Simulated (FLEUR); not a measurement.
# HRh: parallel and opposed starts, part 3 of 3

Does HRh prefer parallel or opposed moments?

FLEUR MaX-R8.1; PBE; all-electron FLAPW, Dirac cores, scalar-relativistic bands.

So far. Step 3 (Start 2: antiferro q=(0,1/2,1/2) +-): It ends in the same state without moments as the first start; the 3.4e-5 meV a seeded atom between them is numerical noise. Step 4 (Order 3, typed as antiferro q=(0,0,1/2) +-): It ends in the same state without moments as the first start; the 5.2e-5 meV a seeded atom between them is numerical noise.

### Step 5. Order 4, typed as no spin polarisation

A spinless run gives the zero against which the gain from the moments is read.

The k list default-1 (kpts.xml, not shown) is a Γ-centred 12×12×12 mesh.

inp.xml

```
<?xml version="1.0" encoding="UTF-8" standalone="no"?>
<fleurInput fleurInputVersion="0.39">
   <comment>
      HRh
   </comment>
   <calculationSetup>
      <cutoffs Kmax="4.02" Gmax="12.1" GmaxXC="12.1" numbands="0"/>
      <scfLoop itmax="90" minDistance="0.00002" maxIterBroyd="15" imix="Anderson" alpha="0.05" precondParam="0.0" spinf="2.0" sdNocoIR="T"/>
      <coreElectrons ctail="T" frcor="F" kcrel="0" coretail_lmax="0"/>
      <xcFunctional name="pbe" relativisticCorrections="F"/>
      <magnetism jspins="1"/>
      <soc l_soc="F" theta="0.0" phi="0.0" spav="F"/>
      <expertModes spex="0" secvar="F"/>
      <geometryOptimization l_f="F" forcealpha="1.0" forcemix="BFGS" epsdisp="0.00001" epsforce="0.00001"/>
      <ldaU l_linMix="F" mixParam="0.05" spinf="1.0"/>
   </calculationSetup>
   <cell>
      <bzIntegration valenceElectrons="16.0" mode="hist" fermiSmearingEnergy="0.00293995">
         <kPointListSelection listName="default-1"/>
         <xi:include xmlns:xi="http://www.w3.org/2001/XInclude" href="kpts.xml"> </xi:include>
      </bzIntegration>
      <xi:include xmlns:xi="http://www.w3.org/2001/XInclude" href="sym.xml"> </xi:include>
      <bulkLattice scale="1.0">
         <bravaisMatrix>
            <row-1>    0.0000000000000000     3.8030339181432549     3.8030339181432549</row-1>
            <row-2>    3.8030339181432549     0.0000000000000000     3.8030339181432549</row-2>
            <row-3>    3.8030339181432549     3.8030339181432549     0.0000000000000000</row-3>
         </bravaisMatrix>
      </bulkLattice>
   </cell>
   <atomSpecies>
      <species name="Hydrogen (H)" element="H" atomicNumber="1">
         <mtSphere radius="1.12" gridPoints="371" logIncrement="0.022"/>
         <atomicCutoffs lmax="6" lnonsphr="4"/>
         <electronConfig flipSpins="F">
            <coreConfig></coreConfig>
            <valenceConfig>(1s1/2)</valenceConfig>
            <stateOccupation state="(1s1/2)" spinUp="0.500000" spinDown="0.500000"/>
         </electronConfig>
         <energyParameters s="1" p="2" d="3" f="4"/>
      </species>
      <species name="Rhodium (Rh)" element="Rh" atomicNumber="45">
         <mtSphere radius="2.58" gridPoints="853" logIncrement="0.015"/>
         <atomicCutoffs lmax="10" lnonsphr="8"/>
         <electronConfig flipSpins="F">
            <coreConfig>(1s1/2) (2s1/2) (2p1/2) (2p3/2) (3s1/2) (3p1/2) (3p3/2) (4s1/2) (3d3/2) (3d5/2)</coreConfig>
            <valenceConfig>(4p1/2) (4p3/2) (5s1/2) (4d3/2) (4d5/2)</valenceConfig>
            <stateOccupation state="(5s1/2)" spinUp="0.500000" spinDown="0.500000"/>
            <stateOccupation state="(4d3/2)" spinUp="1.600000" spinDown="1.600000"/>
            <stateOccupation state="(4d5/2)" spinUp="2.400000" spinDown="2.400000"/>
         </electronConfig>
         <energyParameters s="5" p="5" d="4" f="4"/>
         <lo type="SCLO" l="1" n="4" eDeriv="0"/>
      </species>
   </atomSpecies>
   <atomGroups>
      <atomGroup species="Hydrogen (H)">
         <relPos label="                   1">1.000/2.000 1.000/2.000 1.000/2.000</relPos>
         <force calculate="T" relaxXYZ="TTT"/>
      </atomGroup>
      <atomGroup species="Rhodium (Rh)">
         <relPos label="                   2">.0000000000 .0000000000 .0000000000</relPos>
         <force calculate="T" relaxXYZ="TTT"/>
      </atomGroup>
   </atomGroups>
   <output dos="F" band="F" slice="F">
      <bandDOS minEnergy="-.5*Htr" maxEnergy="0.5*Htr" sigma="0.015" storeEVData="T"/>
      <plotting iplot="0" polar="F">
         <plot TwoD="T" vec1="  1.0  0.0  0.0" vec2="  0.0  1.0  0.0" vec3="  0.0  0.0  1.0" zero="  0.0  0.0  0.0" file="plot"/>
      </plotting>
      <moessbauerParams electricFieldGradient="F" isomerShift="F" coreHyperfine="F" valenceHyperfine="F"/>
   </output>
</fleurInput>
```

crystal.txt

```
HRh
&input film=F cartesian=F /
0.00000000000  2.01247888180  2.01247888180
2.01247888180  0.00000000000  2.01247888180
2.01247888180  2.01247888180  0.00000000000
1.8897261246
1.0 1.0 1.0

2
1 0.50000000000  0.50000000000  0.50000000000
45 0.00000000000  0.00000000000  0.00000000000

&kpt div1=12 div2=12 div3=12 gamma=T /
```

On the command line:

```
$ OMP_NUM_THREADS=1 inpgen -f crystal.txt > inpgen.log  # inp.xml is then edited as shown
$ OMP_NUM_THREADS=1 mpirun -n 4 fleur_MPI > fleur.log
```

The log of the run:

```text
[banner, memory and clock lines left out]
Welcome to FLEUR        (www.flapw.de)
      MaX-Release 8.1          (www.max-centre.eu)

 ========== k-point set info ==========
 Selected k-point list: default-1
 k-point list type: mesh
 12 x 12 x 12
 Number of k points: 72

 [... set-up left out ...]
 Iteration:     1   Distance:      15.45212416 me/bohr^3
Nuclear radius smaller than smallest radial mesh point for atom type 1 -- skipping its core isomer shift
 Iteration:     2   Distance:      13.21426433 me/bohr^3
[...]
<FermiEnergy value="0.4325326616" units="Htr"/>
         [... left out ...]
         <totalEnergy value="    -4785.8480347794" units="Htr">
            <sumOfEigenvalues value="    -2852.0701962285">
               <coreElectrons value="-2847.4514123861"/>
               <valenceElectrons value="-4.6187838424"/>
            </sumOfEigenvalues>
         [... left out ...]
            <freeEnergy value="-4785.8497023301"/>
            <extrapolationTo0K value="-4785.8488685548"/>
         </totalEnergy>
         <densityConvergence units="me/bohr^3">
            <chargeDensity spin="1" distance="0.0000109638"/>
         </densityConvergence>
      </iteration>
```

Elapsed: 5.5 s, on 4 MPI ranks of Intel Xeon Platinum 8559C (Emerald Rapids), shared host; peak memory 0.19 GiB.

Numbers from this step:

```
free energy                                                       : -130229.6048 eV
program's band gap on this mesh (in a metal only a level spacing) : 5.64e-4 eV
final state                                                       : non-magnetic (no spin polarisation)
```

It ends in the same state without moments as the first start; the 0.0026 meV a seeded atom between them is numerical noise.

### Step 6. The states side by side

Free energies are divided by the number of seeded atoms, so that cells of unlike size compare. Wavevectors q in the names are fractions of the primitive cell's reciprocal vectors.

Orders:

| start | final state | typed order kept | energy over the lowest (meV a seeded atom) | largest sphere moment (μB) | net moment (μB a primitive cell) | mesh matched | CPU time (s) |
| --- | --- | --- | --- | --- | --- | --- | --- |
| ferro + | non-magnetic | no | 5.17e-5 | 0 | 0 | yes | 54.52 |
| antiferro q=(0,1/2,1/2) +- | non-magnetic | no | 8.57e-5 | 0 | 0 | yes | 376.4 |
| antiferro q=(0,0,1/2) +- | non-magnetic | no | 0 | 0 | 0 | yes | 381.5 |
| no spin polarisation | non-magnetic | - | 0.002604 | 0 | 0 | yes | 21.11 |

### Step 7. Results

| Property | Result |
| --- | --- |
| lowest state found | non-magnetic (typed antiferro q=(0,0,1/2) +-) |
| largest site spin moment | 0 μB |

**Reading.** The lowest state carries no moment above 0.15 μB, and no start kept one. Only 4 starts were tried; other patterns of signs, canted and longer-period orders were not.

[Logs and program files are shortened in this print: banners, set-up blocks, solver, clock and traceback lines can be left out without a mark of their own.]

[Logs are printed without paths, hosts, clocks, repeated set-up lines and the standing remarks that a program may print on its own settings, such as how far it seeks lower states.]

[Hosts, paths, dates, database ids (printed as entryN), source tags and the programs' standing remarks are cut or masked in the printed files.]

[Where a cell is said to come from a database of computed structures, the database is the Materials Project.]
